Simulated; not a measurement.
## V_O in Ga2O3 (R-3c), charge +2

One charge state (+2) of a vacancy in Ga2O3 (R-3c), run in a cell of 80 host atoms with 1 O taken out.

Method: plane-wave PAW DFT, PBEsol; relaxation and single points of a defect supercell at fixed charge in a uniform background.

### 1. Set-up

The cell holds 79 atoms: 32 Ga and 47 O. Its edges and angles: a = 10.665 Å, b = 10.665 Å, c = 10.665 Å, α = 55.9°, β = 55.9°, γ = 55.9°. It derives from Ga2O3 (space group R-3c). Nearest the centre at fractional (0.625, 0.276, 0.474): Ga1 at 1.93 Å, Ga42 at 1.93 Å, Ga52 at 2.08 Å, Ga53 at 2.08 Å, O79 at 2.62 Å, O19 at 2.62 Å, O15 at 2.72 Å, O54 at 2.72 Å. The cell carries charge +2.

Coordinates:

```xyz
79
Lattice="5.0010 2.8873 8.9658 -5.0010 2.8873 8.9658 0.0000 -5.7747 8.9658" Properties=species:S:1:pos:R:3 pbc="T T T"
Ga    0.0000    0.0000   11.5084
Ga    0.0000    0.0000    8.6647
Ga    0.0000    0.0000    1.9403
Ga    0.0000    0.0000    4.7840
O     0.7571    1.5760    5.6036
O     0.9863   -1.4437    5.6036
O    -1.7434   -0.1323    5.6036
O    -0.7571   -1.5760    7.8451
O     1.7434    0.1323    7.8451
O    -0.9863    1.4437    7.8451
Ga    0.0000   -2.8873   15.9913
Ga    0.0000   -2.8873   13.1476
Ga    0.0000   -2.8873    6.4232
Ga    0.0000   -2.8873    9.2670
O     0.7571   -1.3114   10.0866
O     0.9863   -4.3310   10.0866
O    -1.7434   -3.0197   10.0866
O    -0.7571   -4.4633   12.3280
O     1.7434   -2.7550   12.3280
O    -0.9863   -1.4437   12.3280
Ga   -2.5005    1.4437   15.9913
Ga   -2.5005    1.4437   13.1476
Ga   -2.5005    1.4437    6.4232
Ga   -2.5005    1.4437    9.2670
O    -1.7434    3.0197   10.0866
O    -1.5142    0.0000   10.0866
O    -4.2439    1.3114   10.0866
O    -3.2576   -0.1323   12.3280
O    -0.7571    1.5760   12.3280
O    -3.4868    2.8873   12.3280
Ga   -2.5005   -1.4437   20.4742
Ga   -2.5005   -1.4437   17.6305
Ga   -2.5005   -1.4437   10.9061
Ga   -2.5005   -1.4437   13.7499
O    -1.7434    0.1323   14.5695
O    -1.5142   -2.8873   14.5695
O    -4.2439   -1.5760   14.5695
O    -3.2576   -3.0197   16.8109
O    -0.7571   -1.3114   16.8109
O    -3.4868    0.0000   16.8109
Ga    2.5005    1.4437   15.9913
Ga    2.5005    1.4437   13.1476
Ga    2.5005    1.4437    6.4232
Ga    2.5005    1.4437    9.2670
O     3.2576    3.0197   10.0866
O     3.4868    0.0000   10.0866
O     0.7571    1.3114   10.0866
O     4.2439    1.5760   12.3280
O     1.5142    2.8873   12.3280
Ga    2.5005   -1.4437   20.4742
Ga    2.5005   -1.4437   17.6305
Ga    2.5005   -1.4437   10.9061
Ga    2.5005   -1.4437   13.7499
O     3.2576    0.1323   14.5695
O     3.4868   -2.8873   14.5695
O     0.7571   -1.5760   14.5695
O     1.7434   -3.0197   16.8109
O     4.2439   -1.3114   16.8109
O     1.5142    0.0000   16.8109
Ga    0.0000    2.8873   20.4742
Ga    0.0000    2.8873   17.6305
Ga    0.0000    2.8873   10.9061
Ga    0.0000    2.8873   13.7499
O     0.7571    4.4633   14.5695
O     0.9863    1.4437   14.5695
O    -1.7434    2.7550   14.5695
O    -0.7571    1.3114   16.8109
O     1.7434    3.0197   16.8109
O    -0.9863    4.3310   16.8109
Ga    0.0000    0.0000   24.9572
Ga    0.0000    0.0000   22.1134
Ga    0.0000    0.0000   15.3891
Ga    0.0000    0.0000   18.2328
O     0.7571    1.5760   19.0524
O     0.9863   -1.4437   19.0524
O    -1.7434   -0.1323   19.0524
O    -0.7571   -1.5760   21.2938
O     1.7434    0.1323   21.2938
O    -0.9863    1.4437   21.2938
```

Screening for the image-charge correction: ε∞ = (4.48, 4.48, 4.34), ε0 = (13.08, 13.08, 18.82), from a response run on this crystal (DFPT, PBEsol) at that run's own cell.

The cell's shortest repeat is 10.0 Å.

### 2. Relaxing the atoms, PBEsol

Random displacements of about 0.05 Å break the site symmetry at the start, so that the relaxation can reach a distorted minimum if there is one. Forces are taken at one point at (¼, ¼, ¼). The cell holds 2 electrons fewer than the neutral one, with a uniform background that keeps it neutral on the whole.

qp2.relax/input.yaml reads:

```yaml
crystal:
  lattice:
    - [2.50051634, 1.4436738, 4.48291352]
    - [-2.50051634, 1.4436738, 4.48291352]
    - [0.0, -2.88734754, 4.48291354]
  atoms:
    - { symbol: Ga, position: [0.85572467, 0.85572467, 0.85572467] }
    - { symbol: Ga, position: [0.64427533, 0.64427533, 0.64427533] }
    - { symbol: Ga, position: [0.14427533, 0.14427533, 0.14427533] }
    - { symbol: Ga, position: [0.35572467, 0.35572467, 0.35572467] }
    - { symbol: O, position: [0.75, 0.4472156, 0.0527844] }
    - { symbol: O, position: [0.4472156, 0.0527844, 0.75] }
    - { symbol: O, position: [0.0527844, 0.75, 0.4472156] }
    - { symbol: O, position: [0.25, 0.5527844, 0.9472156] }
    - { symbol: O, position: [0.9472156, 0.25, 0.5527844] }
    - { symbol: O, position: [0.5527844, 0.9472156, 0.25] }
  supercell: [2, 2, 2]
  defects: [{ vacancy: 47 }]
total_charge: 2
basis:
  ecutwfc: 420
  xc_grid: 2
hamiltonian:
  xc: pbesol
  pseudopotentials: { kind: paw, paw: { folder: soft_1 }, xc_functional: pbe }
kpoints:
  mp_grid: { grid: [1, 1, 1], shift: [0.25, 0.25, 0.25] }
scf:
  occupations: { method: fixed }
  max_iter: 80
output:
  forces: true
  charged_corrections:
    epsilon: [4.48, 4.48, 4.34]
    static_epsilon: [13.08, 13.08, 18.82]
relax:
  f_tol: 0.02
  max_steps: 80
  random_displacement: { amplitude: 0.05, seed: 6904 }
checkpoint:
  write: "../qp2.relax.run"
  compress: false
  write_wavefunctions: true
  write_every: 100000
```

Started as:

```console
$ dft run input.yaml --threads 4 --pin off --max-ram 15073MiB --backend cpu --events-out ev --progress --plain --runs-dir out
```

Numbers of over 12 decimals in the logs are rounded to 6 here.

Output:

```text
[... repeated set-up lines and file paths are left out, and long positions are rounded to six places ...]
Engine: dft, aarch64-unknown-linux-gnu
Pseudopotentials: kind: paw
Pseudopotential: Ga, paw, valence charge 13, recommended cutoff 420 eV (normal), soft_1/Ga.paw
Pseudopotential: O, paw, valence charge 6, recommended cutoff 420 eV (normal), soft_1/O.paw
Functional definition: PBEsol
  exchange = pbesol_x
  correlation = pbesol_c
Crystal: 79 atoms, lattice volume = 776.784 Å³
Basis set: ecut = 420 eV, 15215 PW (Γ), exchange–correlation on 144×144×144 points (8 copies of the dense FFT grid, shifted against one another)
Bands: 427, of which v1, the nominal top of the filled ones, is band 348 counted from 1 (347 counted from 0)
Symmetry: 1 space group operations
k-points: 1
Non-local potential: Ga, projectors of the file, l = 0: 2, l = 1: 2, l = 2: 3, l = 3: 1
Non-local potential: O, projectors of the file, l = 0: 2, l = 1: 2, l = 2: 1
PAW form: soft (Blöchl's): semilocal exchange-correlation on the pseudo side does not see the compensation charge
PAW frozen core: Ga, regenerated for the run's functional, and the local potential with it (the file was generated under x = pbe(κ = 0.804, μ = 0.219515), c = pbe(β = 0.066725))
PAW frozen core: O, regenerated for the run's functional, and the local potential with it (the file was generated under x = pbe(κ = 0.804, μ = 0.219515), c = pbe(β = 0.066725))
PAW one-centre angular grid: Ga, 590 points (default); XC on 64 Gauss nodes
PAW one-centre angular grid: O, 110 points (default); XC on 64 Gauss nodes
Initial density: superposition of atomic densities (chi_scale 0.1, normalization cell, long waves kept (reshape's long-wave potential 0.28 eV rms))
Initial wavefunctions: pseudopotential atomic-orbital guess
Functional: x = pbesol(κ = 0.804, μ = 0.123457), c = pbesol(β = 0.046)
SCF iter   1: F=—  HF=-146211.747264 eV  |F-HF|=—  |Δ(HF+E_count)|=         —  Δρ=1.29e-1  dr2=5.57e1  ethr=3.10e-3  ⟨swp⟩=4.0  Hψ=1138  notcnv=0  defer=73
preconditioner: auto → Resta (q_TF=auto, 2.679 Å⁻¹)  ε∞=4.4  [insulator: Δε(μ)=1.582 eV  Ē_g=19.007 eV  n_scr=276 (ndim 8)  ℏωp=35.1 eV  f_vac=0.000  ε∞_Penn≈4.4]
SCF iter   2: F=—  HF=-146195.803263 eV  |F-HF|=—  |Δ(HF+E_count)|=    1.59e1  Δρ=5.79e-2  dr2=1.19e1  ethr=3.10e-3  ⟨swp⟩=2.0  Hψ=770  notcnv=0  defer=74
SCF iter   3: F=—  HF=-146190.466345 eV  |F-HF|=—  |Δ(HF+E_count)|=    5.34e0  Δρ=1.59e-2  dr2=1.40e0  ethr=1.71e-3  ⟨swp⟩=2.0  Hψ=658  notcnv=0  defer=76
SCF iter   4: F=—  HF=-146189.731090 eV  |F-HF|=—  |Δ(HF+E_count)|=   7.35e-1  Δρ=4.85e-3  dr2=1.52e-1  ethr=2.01e-4  ⟨swp⟩=2.0  Hψ=657  notcnv=0  defer=77
SCF iter   5: F=—  HF=-146189.838964 eV  |F-HF|=—  |Δ(HF+E_count)|=   1.08e-1  Δρ=2.91e-3  dr2=4.72e-2  ethr=2.19e-5  ⟨swp⟩=2.0  Hψ=702  notcnv=0  defer=77
SCF iter   6: F=—  HF=-146189.848257 eV  |F-HF|=—  |Δ(HF+E_count)|=   9.29e-3  Δρ=6.92e-4  dr2=3.38e-3  ethr=6.78e-6  ⟨swp⟩=2.0  Hψ=701  notcnv=0  defer=77
SCF iter   7: F=—  HF=-146189.848793 eV  |F-HF|=—  |Δ(HF+E_count)|=   5.36e-4  Δρ=6.50e-4  dr2=2.80e-3  ethr=4.86e-7  ⟨swp⟩=2.0  Hψ=814  notcnv=0  defer=77
SCF iter   8: F=—  HF=-146189.848343 eV  |F-HF|=—  |Δ(HF+E_count)|=   4.50e-4  Δρ=1.04e-4  dr2=7.10e-5  ethr=4.03e-7  ⟨swp⟩=2.0  Hψ=704  notcnv=0  defer=77
SCF iter   9: F=—  HF=-146189.848373 eV  |F-HF|=—  |Δ(HF+E_count)|=   2.99e-5  Δρ=7.46e-5  dr2=3.63e-5  ethr=1.02e-8  ⟨swp⟩=2.0  Hψ=702  notcnv=0  defer=77
SCF iter  10: F=-146189.848368 eV  HF=-146189.848367 eV  |F-HF|=3.50e-7  |Δ(HF+E_count)|=   5.68e-6  Δρ=2.53e-5  dr2=4.17e-6  ethr=1.44e-9  ⟨swp⟩=3.0  Hψ=1483  notcnv=0
SCF 1 converged in 10 iterations: F = -146189.848368 eV  dr2 = 4.17e-6
  greatest PAW one-centre occupation: 0.998 electrons in one spin orbital (limit 2), on the Ga atom at site 69 (counted from 0), in its partial waves of l = 2
relax step   1: F+E_penalty+E_count = -146189.84836778 eV  Δ(F+E_penalty+E_count) = +0.000e0 eV  max|allowed force component| = 2.546e0 eV/Å  Δτ_max = 0.0000 Å  (10 SCF iters, dr2 threshold 1.00e-5 eV, accepted)
[... the SCF cycles and remarks between the steps are left out from here to the last step ...]
relax step   2: F+E_penalty+E_count = -146192.27080772 eV  Δ(F+E_penalty+E_count) = -2.422e0 eV  max|allowed force component| = 1.195e0 eV/Å  Δτ_max = 0.2000 Å  (7 SCF iters, dr2 threshold 1.00e-4 eV, accepted)
relax step   3: F+E_penalty+E_count = -146193.10138178 eV  Δ(F+E_penalty+E_count) = -8.306e-1 eV  max|allowed force component| = 3.279e-1 eV/Å  Δτ_max = 0.1376 Å  (7 SCF iters, dr2 threshold 8.92e-5 eV, accepted)
relax step   4: F+E_penalty+E_count = -146193.13936467 eV  Δ(F+E_penalty+E_count) = -3.798e-2 eV  max|allowed force component| = 2.002e-2 eV/Å  Δτ_max = 0.0313 Å  (6 SCF iters, dr2 threshold 8.10e-6 eV, accepted)
SCF iter   1: F=—  HF=-146193.140760 eV  |F-HF|=—  |Δ(HF+E_count)|=         —  Δρ=5.38e-4  dr2=7.58e-4  ethr=1.28e-6  ⟨swp⟩=4.0  Hψ=957  notcnv=0  defer=77
SCF iter   2: F=—  HF=-146193.140534 eV  |F-HF|=—  |Δ(HF+E_count)|=   2.27e-4  Δρ=2.63e-4  dr2=1.81e-4  ethr=1.09e-7  ⟨swp⟩=2.0  Hψ=485  notcnv=0  defer=74
SCF iter   3: F=—  HF=-146193.140492 eV  |F-HF|=—  |Δ(HF+E_count)|=   4.22e-5  Δρ=2.89e-5  dr2=5.32e-6  ethr=2.61e-8  ⟨swp⟩=3.0  Hψ=579  notcnv=0  defer=74
SCF iter   4: F=—  HF=-146193.139706 eV  |F-HF|=—  |Δ(HF+E_count)|=   7.85e-4  Δρ=2.01e-5  dr2=2.46e-6  ethr=7.65e-10  ⟨swp⟩=2.0  Hψ=701  notcnv=0  defer=74
SCF iter   5: F=—  HF=-146193.139706 eV  |F-HF|=—  |Δ(HF+E_count)|=   4.02e-7  Δρ=4.07e-6  dr2=1.19e-7  ethr=3.54e-10  ⟨swp⟩=2.0  Hψ=699  notcnv=0  defer=74
SCF iter   6: F=-146193.139706 eV  HF=-146193.139706 eV  |F-HF|=3.48e-8  |Δ(HF+E_count)|=   1.12e-8  Δρ=2.55e-6  dr2=4.13e-8  ethr=1.44e-11  ⟨swp⟩=4.0  Hψ=1287  notcnv=0
SCF 5 converged in 6 iterations: F = -146193.139706 eV  dr2 = 4.13e-8
relax step   5: F+E_penalty+E_count = -146193.13970599 eV  Δ(F+E_penalty+E_count) = -3.413e-4 eV  max|allowed force component| = 1.557e-3 eV/Å  Δτ_max = 0.0023 Å  (6 SCF iters, accepted)
NSCF: frozen V_eff on 1 k-points
the band table was solved once a step of the walk had ended and its energy, with any forces and stress, was formed, with the checks that follow a solve (1612 applications of the Hamiltonian). They found nothing against the state; [...]
SCF converged after 6 iterations
Free energy (F): -146193.139706 eV
Harris-Foulkes:  -146193.139706 eV  (|F-HF|=3.48e-8)
Internal energy: -146193.139706 eV  (E = F + TS)
E sigma→0 (E₀):  -146193.139706 eV
Fermi energy:    8.702128 eV
--- Per-component energies (eV) ---
  E_band       = -161.825282
  E_kinetic    = 11504.380590
  E_local      = -52128.509293  (includes V_loc(G=0)·N_el)
  E_nonlocal   = -268.675988
  E_hartree    = 31175.899243
  E_xc         = -5276.047896
  E_vxc        = -5996.645864  (∫ρ·V_xc dr)
  E_paw        = -70168.547120  (= ΣΔE_a)
  E_vpaw       = -15624.194421  (= ΣTr[D̂ρ^β])
  E_aug_tail   = 0.030421  (compensation charges beyond the density's cutoff)
  E_ewald      = -61060.943526
  E_core_change = 29.273864  (= ΣΔE_core)
  E_smearing   = -0.000000  (= −TS)
  E_closure    = 0.000000  (closes the sum)
  E_deformation_potential = 36.819885  (in the stress; not in F)
  Σ components = -146193.139706   (vs F -146193.139706, Δ=0.00e0)
--- Forces (eV/Å), atoms counted from 1 ---
  atom   1  Ga     0.00034712     0.00015202     0.00039422
  atom   2  Ga     0.00048998    -0.00013443     0.00148710
  [... 12 atoms left out ...]
  atom  15  O      0.00009702    -0.00073593    -0.00137077
  [... 3 atoms left out ...]
  atom  19  O      0.00103344     0.00048273     0.00028928
  [... 22 atoms left out ...]
  atom  42  Ga     0.00002469    -0.00057186    -0.00070231
  [... 4 atoms left out ...]
  atom  47  O     -0.00030199    -0.00042234    -0.00079687
  [... 4 atoms left out ...]
  atom  52  Ga    -0.00054872    -0.00038771    -0.00016077
  atom  53  Ga     0.00046760     0.00058127    -0.00011152
  atom  54  O      0.00022317    -0.00050315     0.00109392
  [... 1 atom left out ...]
  atom  56  O      0.00109935     0.00035155    -0.00108823
  [... 22 atoms left out ...]
  atom  79  O     -0.00051802    -0.00069430    -0.00053327
  max |Σ_I F_I| component: 2.38e-5 eV/Å
--- Charged-cell corrections in eV (Makov–Payne, q = +2.000 e, ε = [13.080, 13.080, 18.820]) ---
  F (periodic)     = -146193.139706  (uncorrected; the corrections below are reported, never added to it)
  E_corr1          = +0.612198  (monopole, q²α_M/2ε̄L, of the cell on which ε is isotropic)
  F Makov-Payne    = -146192.527508  (F + E_corr1; no measured alignment; for a localised charge, not one spread in a band: unchecked)
  no potential alignment in this run, which stands beside a crystal: run the host's input off dft write-host-input, and read the two finished runs by dft place-levels (neither reads a slab, a wire or a sheet, whose cell leaves a vacuum)
--- Band table (eV) ---
  k-point 0: bands = ["-9.9923", "-9.5455", "-9.2746", "-9.2596", [... 419 left out ...] "20.4367", "20.4888", "20.5100", "20.6136"]
--- Relaxed structure (5 steps of the walk, 5 accepted, 0 SCFs on fresh bases) ---
  F+E_penalty+E_count = -146193.13970599 eV   max|allowed force component| = 1.557e-3 eV/Å
  atoms:
    - { symbol: Ga, position: [0.397345, 0.446159, 0.419860] }
    - { symbol: Ga, position: [0.318996, 0.319412, 0.318233] }
    [... 12 atoms left out ...]
    - { symbol: O, position: [0.378436, 0.226770, 0.525478] }
    [... 3 atoms left out ...]
    - { symbol: O, position: [0.479233, 0.127828, 0.765268] }
    [... 22 atoms left out ...]
    - { symbol: Ga, position: [0.851449, 0.330062, 0.303747] }
    [... 4 atoms left out ...]
    - { symbol: O, position: [0.524731, 0.376334, 0.228785] }
    [... 4 atoms left out ...]
    - { symbol: Ga, position: [0.564267, 0.056521, 0.582312] }
    - { symbol: Ga, position: [0.684545, 0.167603, 0.693390] }
    - { symbol: O, position: [0.870383, 0.224434, 0.523141] }
    [... 1 atom left out ...]
    - { symbol: O, position: [0.530768, 0.370932, 0.712169] }
    [... 22 atoms left out ...]
    - { symbol: O, position: [0.769565, 0.984663, 0.622075] }
```

Elapsed: 1.8 min, on 4 threads of Arm Neoverse V1, shared host; peak memory 2.2 GiB.

The steps of the relaxation:

```tsv
step	energy less that of the first step (eV)	largest force component (eV/Å)
1	0.0000	2.5459
2	-2.4224	1.1947
3	-3.2530	0.3279
4	-3.2910	0.0200
5	-3.2913	0.0016
```

The atoms that moved most (Å, from the sites as typed, ahead of the random displacement, the mean shift of all atoms taken out):

```tsv
atom	dx	dy	dz	length
Ga42	0.110	0.215	0.175	0.299
Ga1	-0.241	0.013	-0.175	0.298
Ga53	0.087	-0.098	0.113	0.174
Ga52	0.041	-0.125	-0.113	0.174
O7	0.085	0.048	0.080	0.126
O26	-0.084	-0.050	-0.080	0.126
O46	-0.082	-0.005	0.094	0.124
O56	0.045	0.069	-0.094	0.124
```

The largest force component ends at 0.0016 eV/Å, within the tolerance of 0.02 eV/Å. The energy fell by 3.29 eV, counted from the randomly displaced start.

The atoms nearest to the centre after the run:

```tsv
atom	distance (Å)
Ga42	2.220
Ga1	2.230
Ga53	2.245
Ga52	2.253
O79	2.531
O19	2.534
O54	2.652
O15	2.665
O56	2.715
O46	2.722
```

[end of part 1 of 2]

[Logs are printed without paths, hosts, clocks, repeated set-up lines and the standing remarks that a program may print on its own settings, such as how far it seeks lower states.]

[Hosts, paths, dates, database ids (printed as entryN), source tags and the programs' standing remarks are cut or masked in the printed files.]

[A defect's name tells the site on which it was built; relaxed atoms can leave that site.]

[For some hosts the program warned that the k-mesh of the response run may be too coarse for force constants and the static dielectric constant; such warnings are not shown here.]
